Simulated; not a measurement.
# Angle-resolved view of the (110) face of bcc Rb (4-atom slab), part 2 of 2

Wanted: the bands by layer, the work function or ionisation potential, and valence spectra of the (110) face of bcc Rb (4-atom slab).

DFT, PBEsol, plane-wave PAW, default files, scalar-relativistic (the session's first sound run).

So far. Step 2 (The crystal that the slab is cut from): At the Fermi level the DOS is 0.90 states/eV a cell, and on the broadened curves Rb 5s holds 91 % of the total there.

## Step 3: Layer-resolved bands, DOS and potential (continued)

Peaks of A(k,E) at the labelled points: for each region the eleven nearest the zero at most, each over 6 % of that point's highest, and the highest may be left out; weight and spread sum the levels within three half widths or 0.3 eV, so near peaks share levels. Peaks of the spectral function, the first 40 of 73 rows:

```csv
point,weight on,E (eV),A (1/eV),weight near the peak,rms spread of levels (eV)
"(½,0)",total,0.36,6.633,1,0
"(½,0)",total,0.72,7.901,3,0.09
"(½,0)",total,0.84,9.237,5,0.161
"(½,0)",total,0.92,9.079,5,0.161
"(½,0)",total,1.12,14.03,5,0.152
"(½,0)",total,1.26,8.191,3,0.068
"(½,0)",top,0.36,1.037,0.15,0
"(½,0)",top,0.72,2.473,0.757,0.099
"(½,0)",top,0.84,1.705,1.253,0.171
"(½,0)",top,0.94,2.223,1.253,0.171
"(½,0)",top,1.12,3.408,1.054,0.137
"(½,0)",top,1.26,1.446,0.645,0.06
"(½,0)",middle,0.36,1.333,0.206,0
"(½,0)",middle,0.84,1.529,0.706,0.136
"(½,0)",middle,1.12,3.105,0.807,0.147
"(½,0)",middle,1.26,1.074,0.583,0.058
Γ,total,-1.9,6.345,1,0
Γ,total,-1.54,6.484,1,0
Γ,total,-0.98,6.461,1,0
Γ,total,-0.28,6.395,1,0
Γ,total,0.72,6.513,1,0
Γ,total,1.12,6.507,1,0
Γ,total,1.68,6.306,1,0
Γ,top,-1.9,1.002,0.153,0
Γ,top,-1.54,2.211,0.345,0
Γ,top,-0.98,2.089,0.324,0
Γ,top,-0.28,1.429,0.222,0
Γ,top,0.72,2.011,0.309,0
Γ,top,1.12,2.141,0.331,0
Γ,top,1.68,1.181,0.186,0
Γ,middle,-1.9,1.28,0.206,0
Γ,middle,-1.54,0.088,0.008,0
Γ,middle,-0.98,1.145,0.179,0
Γ,middle,-0.28,0.225,0.034,0
Γ,middle,0.72,0.756,0.118,0
Γ,middle,1.12,0.208,0.03,0
Γ,middle,1.68,0.754,0.121,0
"(0,½)",total,0.06,13.48,4,0.105
"(0,½)",total,0.26,13.1,4,0.105
"(0,½)",total,0.92,13.03,2,0
```

The DOS has structure finer than the step of the table below, so its rows give means over 1 eV, whole bins alone (the curve runs from -30.0 to 1.43 eV). Peaks (eV: height): total -28.9: 18.7, -13.0: 56.5; Rb 4p -13.0: 56.3; Rb 5s 0.3: 3.71; Rb 5p* 1.3: 8.29; Rb 4s -28.9: 18.6.

* holds the states left over by the projection beside any projected weight of its own. The DOS by E, zero at the Fermi level; means over each step; values in states/eV/cell:

```csv
E (eV),total,Rb 4p,Rb 5s,Rb 5p*,Rb 4s
-29,7.98,1.1e-4,0.0320,0,7.94
-28,0.0244,0,1.1e-4,0,0.0242
-27,0,0,0,0,0
-26,0,0,0,0,0
-25,0,0,0,0,0
-24,0,0,0,0,0
-23,0,0,0,0,0
-22,0,0,0,0,0
-21,0,0,0,0,0
-20,0,0,0,0,0
-19,0,0,0,0,0
-18,0,0,0,0,0
-17,0,0,0,0,0
-16,0,0,0,0,0
-15,0,0,0,0,0
-14,0.00810,0.00808,2.2e-5,0,0
-13,24.0,23.9,0.0635,0,0
-12,0.00888,0.00886,1.6e-5,0,0
-11,0,0,0,0,0
-10,0,0,0,0,0
-9,0,0,0,0,0
-8,0,0,0,0,0
-7,0,0,0,0,0
-6,0,0,0,0,0
-5,0,0,0,0,0
-4,0,0,0,0,0
-3,0,0,0,0,0
-2,0.353,0,0.349,0.00378,0
-1,2.01,0,1.96,0.0523,0
0,3.65,0,3.24,0.414,0
```

Sums over each group's atoms; a table of it gives point samples, which can step over narrow peaks. Table of DOS of the group by E, zero at the Fermi level; 7 of 12 lines; values in states/eV:

```csv
E (eV),layer 2: Rb 4p,layer 3: Rb 4p,layer 2: Rb 5s,layer 3: Rb 5s,layer 1: Rb 5s,other layers: Rb 5s,layer 1: Rb 4p
-4,0,0,0,0,0,0,0
-2,0,0,0.0673,0.0673,0.0265,0.0265,0
0,0,0,0.882,0.882,0.815,0.815,0
```

This run's widths, added to any smearing of the DOS itself: Gaussian 0.15 eV, Lorentzian 0.1 eV. Table of intensity by binding energy, zero at the Fermi level; values in % of the maximum within 13 eV:

```csv
binding energy (eV),21.2 eV,40.8 eV,150 eV,1486.7 eV,5414.7 eV
0,59.5,0.139,0.655,0.290,0.628
2,7.04,0.0247,0.0947,0.0467,0.0952
4,0.204,0.0122,0.0150,0.0127,0.0147
6,0.0750,0.0195,0.0210,0.0192,0.0206
8,0.0390,0.0378,0.0388,0.0366,0.0379
10,0.0239,0.104,0.104,0.100,0.102
12,-,0.966,0.964,0.958,0.959
14,-,1.13,1.06,0.993,0.990
16,-,0.110,0.109,0.103,0.105
18,-,0.0391,0.0438,0.0392,0.0433
20,-,0.0201,0.0287,0.0233,0.0296
22,-,0.0125,0.0277,0.0195,0.0300
24,-,0.00927,0.0398,0.0242,0.0450
26,-,0.00945,0.0969,0.0533,0.113
28,-,0.0444,1.00,0.540,1.21
```

Maxima picked by a test of local sharpness, so broad peaks and shoulders can be missing; peaks within 0.45 eV of a curve's cut are left out. Valence peaks, by row:

```csv
photon energy (eV),binding energy (eV),height (% of the maximum within 13 eV),main shell,its share (%)
21.2,0.15,100,Rb 5s,84.49
40.8,13.05,115.7,Rb 4p,99.99
150,28.95,92.93,Rb 4s,99.97
150,13.05,108.9,Rb 4p,99.95
1487,28.9,47.51,Rb 4s,99.97
1487,13,104.1,Rb 4p,99.98
5415,28.9,106.5,Rb 4s,99.97
5415,13,103.8,Rb 4p,99.95
```

From the Fermi level. The planar mean, electrostatic potential by z:

z (Å), planar mean, electrostatic potential (eV) and a bar from the least value:
```
        0       2.28 ##############################
        1       2.28 ##############################
        2       2.28 ##############################
        3       2.28 ##############################
        4       2.26 ##############################
        5       2.16 ##############################
        6       1.73 #############################
        7      -0.05 ########################
        8      -8.92 
        9       0.31 #########################
       10       1.88 #############################
       11       0.11 ########################
       12      -8.70 #
       13       0.43 #########################
       14       1.86 #############################
       15      -0.06 ########################
       16      -8.66 #
       17       0.57 #########################
       18       1.87 #############################
       19      -0.24 #######################
       20      -8.57 #
       21       0.34 #########################
       22       1.81 #############################
       23       2.18 ##############################
       24       2.26 ##############################
       25       2.28 ##############################
       26       2.28 ##############################
       27       2.28 ##############################
```

Window up to 1.4 eV. Shell moments, by row:

```csv
element,shell,occupied states an atom,centre of occupied part (eV),rms width of occupied part (eV),centre up to the window's top (eV),rms width up to the window's top (eV)
Rb,4s,1.992,-28.92,0.1476,-28.92,0.1476
Rb,5s,0.9826,-1.153,2.998,-0.431,2.404
Rb,4p,5.984,-13.01,0.1528,-13.01,0.1528
Rb,5p*,0.03992,-0.4468,0.4086,1.034,0.3889
```

Recipe: projected DOS times atomic cross section and asymmetry factor (linear light, 10° from the polarisation), occupied states only, Fermi edge at 20 K, a Lorentzian width of 0.1 eV growing by 0 eV per eV of binding energy, and a resolution of 0.15 eV. Each atom is damped by exp[−depth/(λ cos θ)], θ = 0° from the normal, λ from the universal curve. Curves are cut 10 eV under the photon energy, above any shell that the free atom's threshold puts out of reach, or at the lower edge of the window: 11.2 eV at 21.2 eV, 30 eV at 40.8 eV, 30 eV at 150 eV, 30 eV at 1486.7 eV and 30 eV at 5414.7 eV. A star in tables and legends marks shells that hold the states left over by the projection (0.3 % of the filled ones), a stand-in for orbitals that the files don't project on. Matrix elements of the solid and inelastic losses aren't modelled, nor non-dipole terms, which matter above 3 keV.

Share of each shell in the spectrum's area (%), by photon energy:

```csv
shell,21.2 eV,40.8 eV,150 eV,1486.7 eV,5414.7 eV
Rb 4s,0.0,3.2,44.9,30.8,49.6
Rb 5s,90.7,0.5,1.4,0.8,1.3
Rb 4p,0.0,96.2,53.7,68.4,49.0
Rb 5p*,9.3,0.0,0.0,0.0,0.0
```

Cross sections used, in Mb an electron:

```csv
shell,21.2 eV,40.8 eV,150 eV,1486.7 eV,5414.7 eV
Rb 4s,-,0.043,0.059,0.0017,1.3e-4
Rb 5s,0.019,0.013,0.0038,9.0e-5,7.0e-6
Rb 4p,-,0.44,0.038,0.0014,5.6e-5
Rb 5p*,0.049,0.0066,0.0012,3.9e-5,1.6e-6
```

Regions along c: top from 17.9 to 23.9 Å, middle from 13.0 to 14.9 Å. The middle region lies between layers and holds no atom.

States with weight above 0.08 nearest the zero at (½,0) of the zone, within the window kept, -1.9 to 1.7 eV (levels that the program groups as degenerate share a row):

```csv
E (eV),"weight, total","weight, top","weight, middle"
0.36,1.00,0.15,0.21
0.71,1.00,0.35,0.01
0.84,1.00,0.14,0.22
0.93,1.00,0.27,0.00
1.12,1.00,0.15,0.37
1.13,1.00,0.34,0.10
1.27,1.00,0.15,0.11
```

States with weight above 0.08 nearest the zero at Γ of the zone, within the window kept, -1.9 to 1.7 eV (levels that the program groups as degenerate share a row):

```csv
E (eV),"weight, total","weight, top","weight, middle"
-1.89,1.00,0.15,0.21
-1.55,1.00,0.34,0.01
-0.98,1.00,0.32,0.18
-0.28,1.00,0.22,0.03
0.72,1.00,0.31,0.12
1.12,1.00,0.33,0.03
1.69,1.00,0.19,0.12
```

States with weight above 0.08 nearest the zero at (0,½) of the zone, within the window kept, -1.9 to 1.7 eV (levels that the program groups as degenerate share a row):

```csv
E (eV),"weight, total","weight, top","weight, middle"
0.06,2.00,0.27,0.48
0.27,2.00,0.65,0.04
0.92,2.00,0.63,0.38
1.40,2.00,0.64,0.11
```

States with weight above 0.08 nearest the zero at (½,½) of the zone, within the window kept, -1.9 to 1.7 eV (levels that the program groups as degenerate share a row):

```csv
E (eV),"weight, total","weight, top","weight, middle"
0.06,2.00,0.27,0.48
0.27,2.00,0.65,0.04
0.92,2.00,0.63,0.38
1.40,2.00,0.64,0.11
```

The largest force component on a free atom is 0.014 eV/Å, so the atoms are at rest for these settings too. At the Fermi level the DOS is 3.81 states/eV a cell, and on the broadened curves Rb 5s holds 91 % of the total there.

## Step 4: With LDA

This step: DFT, LDA, plane-wave PAW, default files, scalar-relativistic.

The run is repeated with LDA on the same cell, to see how much the levels hang on the functional.

File input.yaml:

```yaml
crystal:
  lattice:
    - [4.8540723882, 0.0, 0.0]
    - [-6.4720965176, 4.5764633361, 0.0]
    - [0.0, 0.0, 27.8900005257]
  atoms:
    - { symbol: Rb, position: [0.0, 0.0, 0.713158844] }
    - { symbol: Rb, position: [0.0, 0.5, 0.571052948] }
    - { symbol: Rb, position: [0.0, 0.0, 0.428947052] }
    - { symbol: Rb, position: [0.0, 0.5, 0.286841156] }
kpoints:
  mp_grid: { grid: [14, 14, 1] }
scf:
  occupations: { method: fermi_dirac, width: 0.05 }
  n_extra_bands: 8
hamiltonian:
  xc: lda
  pseudopotentials: { kind: paw }
output:
  forces: true
  write_potential: true
  volumetric_format: []
  eigenstates:
    kpoints:
      - [0.5, 0.0, 0.0]
      - [0.45833333, 0.0, 0.0]
      - [0.41666667, 0.0, 0.0]
      - [0.375, 0.0, 0.0]
      - [0.33333333, 0.0, 0.0]
      - [0.29166667, 0.0, 0.0]
      # [... 32 more points ...]
      - [0.05, 0.05, 0.0]
      - [0.025, 0.025, 0.0]
    e_range: [-8.0, 4.0]
    unfold:
      supercell_matrix: [[1, 0, 0], [0, 1, 0], [0, 0, 1]]
      layers:
        axis: 3
        edges: [0.143421, 0.357894, 0.464474, 0.535526, 0.642106, 0.856579]
```

On the command line:

```bash
dft run input.yaml --threads 2 --pin off --max-ram 4096MiB --backend cpu --events-out ev --progress --plain --runs-dir out
```

Numbers of over 12 decimals in the logs are rounded to 6 here.

What it wrote:

```text
[...]
Crystal: 4 atoms, lattice volume = 619.562 Å³
Basis set: ecut = 420 eV, 12101 PW (Γ)
Bands: 26, of which v1, the nominal top of the filled ones, is band 18 counted from 1 (17 counted from 0)
Symmetry: 8 space group operations
[...]
k-points: 57 of 196
[...]
SCF iter   1: F=—  HF=-12682.715720 eV  |F-HF|=—  |Δ(HF+E_count)|=         —  Δρ=2.06e-3  dr2=8.92e-2  ethr=1.77e-3  ⟨swp⟩=11.5  Hψ=9341  notcnv=0  defer=9
[...]
SCF iter   7: F=-12682.709593 eV  HF=-12682.709593 eV  |F-HF|=5.42e-10  |Δ(HF+E_count)|=   2.21e-8  Δρ=8.98e-7  dr2=1.45e-8  ethr=2.78e-10  ⟨swp⟩=15.0  Hψ=12274  notcnv=0
SCF 1 converged in 7 iterations: F = -12682.709593 eV  dr2 = 1.45e-8
[...]
SCF converged after 7 iterations
Free energy (F): -12682.709593 eV
[...]
Internal energy: -12682.678158 eV  (E = F + TS)
E sigma→0 (E₀):  -12682.693876 eV
Entropy (-TS):   -0.031436 eV (-7.859 meV/atom)
Fermi energy:    0.069673 eV
[...]
--- Forces (eV/Å), atoms counted from 1 ---
  atom   1  Rb     0.00000000     0.00000000    -0.05340346
  atom   2  Rb    -0.00000000     0.00000000     0.00446880
  atom   3  Rb     0.00000000    -0.00000000    -0.00446880
  atom   4  Rb    -0.00000000    -0.00000000     0.05340346
  max |Σ_I F_I| component: 0.00e0 eV/Å
--- Band table (eV; the first three rows and the last of 57) ---
  k-point 0: bands = [... 14 lower, -12.7972, -12.7972, -1.8295, -1.4819, -0.9134, -0.2228, 0.8480, 1.2137, ... 4 higher]
  k-point 1: bands = [... 14 lower, -12.7993, -12.7991, -1.7829, -1.4364, -0.8689, -0.1780, 0.8688, 1.2444, ... 4 higher]
  k-point 2: bands = [... 14 lower, -12.8039, -12.8015, -1.6448, -1.3020, -0.7379, -0.0464, 0.9305, 1.3344, ... 4 higher]
  k-point 56: bands = [... 14 lower, -12.8445, -12.8119, 0.4081, 0.7680, 0.9667, 1.0523, 1.2112, 1.2239, ... 4 higher]
```

Elapsed: 75 s, on 2 threads of Arm Neoverse N1, shared host; peak memory 1.1 GiB.

This step gave:

* free energy: -12682.7096 eV
* energy at zero smearing: -12682.6939 eV
* smearing term TS: 0.03144 eV
* Fermi energy: 0.06967 eV
* work function, upper face: 2.410 eV
* work function, lower face: 2.410 eV

A(k,E), total over k along the path and E. Zero: Fermi level.

Ten even steps from '_' (0.0 eV⁻¹) to '@' (8.6 eV⁻¹), each cell a mean:
```
====++%%**--::::::::====**==--====++##**++**==::::::..====++
%%@@@@**--::::::::::==++++++**--::::**==++==::::::::::--++++
****++::....::::::....::------::::::::++==....::::::::__::--
::....::....______..::--**++::....::::++--....________::::++
______::::..::..::....::====::....::--..::....::::::::..::==
______..::::______::::::____::--==::______--::..____..::::__
________::::::::::..::____________________..::..::::..::..__
__________::::::::::________________________::::::::--..____
____________::::::____________________________..::::..______
____________________________________________________________
____________________________________________________________
____________________________________________________________
____________________________________________________________
____________________________________________________________
____________________________________________________________
____________________________________________________________
____________________________________________________________
____________________________________________________________
____________________________________________________________
____________________________________________________________
____________________________________________________________
____________________________________________________________
```
Columns: k along the path (Å⁻¹) from 0 to 4.22 (not evenly spaced); rows upwards: E (eV) from -7.7 to 1.82.

Peaks of A(k,E) at the labelled points: for each region the eleven nearest the zero at most, each over 6 % of that point's highest, and the highest may be left out; weight and spread sum the levels within three half widths or 0.3 eV, so near peaks share levels. Peaks of the spectral function, the first 40 of 80 rows:

```csv
point,weight on,E (eV),A (1/eV),weight near the peak,rms spread of levels (eV)
"(½,0)",total,0.34,6.655,1,0
"(½,0)",total,0.7,7.29,3,0.119
"(½,0)",total,0.9,9.115,5,0.169
"(½,0)",total,0.98,9.533,5,0.169
"(½,0)",total,1.14,13.91,5,0.138
"(½,0)",total,1.28,8.18,4,0.109
"(½,0)",total,1.8,12.42,2,0.007
"(½,0)",top,0.34,1.032,0.149,0
"(½,0)",top,0.7,2.381,0.752,0.131
"(½,0)",top,0.98,2.322,1.245,0.182
"(½,0)",top,1.14,3.427,1.05,0.123
"(½,0)",top,1.28,1.441,0.913,0.103
"(½,0)",top,1.8,5.664,0.921,0.007
"(½,0)",middle,0.34,1.355,0.209,0
"(½,0)",middle,0.9,1.537,0.704,0.127
"(½,0)",middle,1.16,3.021,0.803,0.134
"(½,0)",middle,1.28,1.098,0.584,0.057
Γ,total,-1.9,6.526,1,0
Γ,total,-1.56,6.392,1,0
Γ,total,-0.98,6.457,1,0
Γ,total,-0.3,6.308,1,0
Γ,total,0.78,6.535,1,0
Γ,total,1.14,6.533,1,0
Γ,total,1.72,6.517,1,0
Γ,top,-1.9,1.03,0.153,0
Γ,top,-1.56,2.184,0.346,0
Γ,top,-0.98,2.098,0.326,0
Γ,top,-0.3,1.364,0.215,0
Γ,top,0.78,2.024,0.31,0
Γ,top,1.14,2.187,0.337,0
Γ,top,1.72,1.305,0.199,0
Γ,middle,-1.9,1.304,0.204,0
Γ,middle,-1.56,0.09,0.008,0
Γ,middle,-0.98,1.114,0.175,0
Γ,middle,-0.3,0.228,0.035,0
Γ,middle,0.78,0.746,0.116,0
Γ,middle,1.14,0.196,0.027,0
Γ,middle,1.72,0.846,0.131,0
"(0,½)",total,0.06,13.63,4,0.095
"(0,½)",total,0.24,13.39,4,0.095
```

From the Fermi level. Planar mean, electrostatic potential against z:

```csv
z (Å),"planar mean, electrostatic potential (eV)"
0,2.41
1,2.41
2,2.41
3,2.41
4,2.39
5,2.29
6,1.89
7,0.121
8,-8.79
9,0.465
10,2.02
11,0.265
12,-8.58
13,0.582
14,2.01
15,0.0976
16,-8.54
17,0.719
18,2.02
19,-0.0805
20,-8.44
21,0.505
22,1.96
23,2.31
24,2.39
25,2.41
26,2.41
27,2.41
```

The two runs compared:

```csv
quantity,this run,base run,difference
"work function, upper face (eV)",2.4103,2.284,0.126
"work function, lower face (eV)",2.4103,2.284,0.126
```

The two runs differ clearly in the work function, upper face: 2.41 eV against 2.28 eV.

## Step 5: Outcome

```yaml
work_function: 2.28 eV
```

What this shows: The Fermi level of the (110) face of bcc Rb (4-atom slab) lies 2.28 eV below the vacuum. At 21.2 eV the valence spectrum has its highest listed peak within 10.8 eV at 0.1 eV (Rb 5s). The shell named is the one with most of the intensity, cross sections included, not always the one with most states there. In the main run, from 1486.7 eV towards hard X-rays the Rb 4s share grows by 19 points, as its cross section falls more slowly with photon energy than those of the shells it gains on. With LDA, the work function moves from 2.28 to 2.41 eV. Small or evenly spaced maxima in the DOS and spectra can be ripples of the k-mesh or the slab's few quantum-well levels. The slab's own atoms span 11.9 Å, so bulk bands appear as a few quantum-well levels, and states of the two faces can mix.

[Logs are printed without paths, hosts, clocks, repeated set-up lines and the standing remarks that a program may print on its own settings, such as how far it seeks lower states.]

[Hosts, paths, dates, database ids (printed as entryN), source tags and the programs' standing remarks are cut or masked in the printed files.]

[Maps of the electrostatic potential energy from the program leave out the sawtooth potential of an applied field or a dipole correction, so their vacuum need not be flat; work functions include it.]
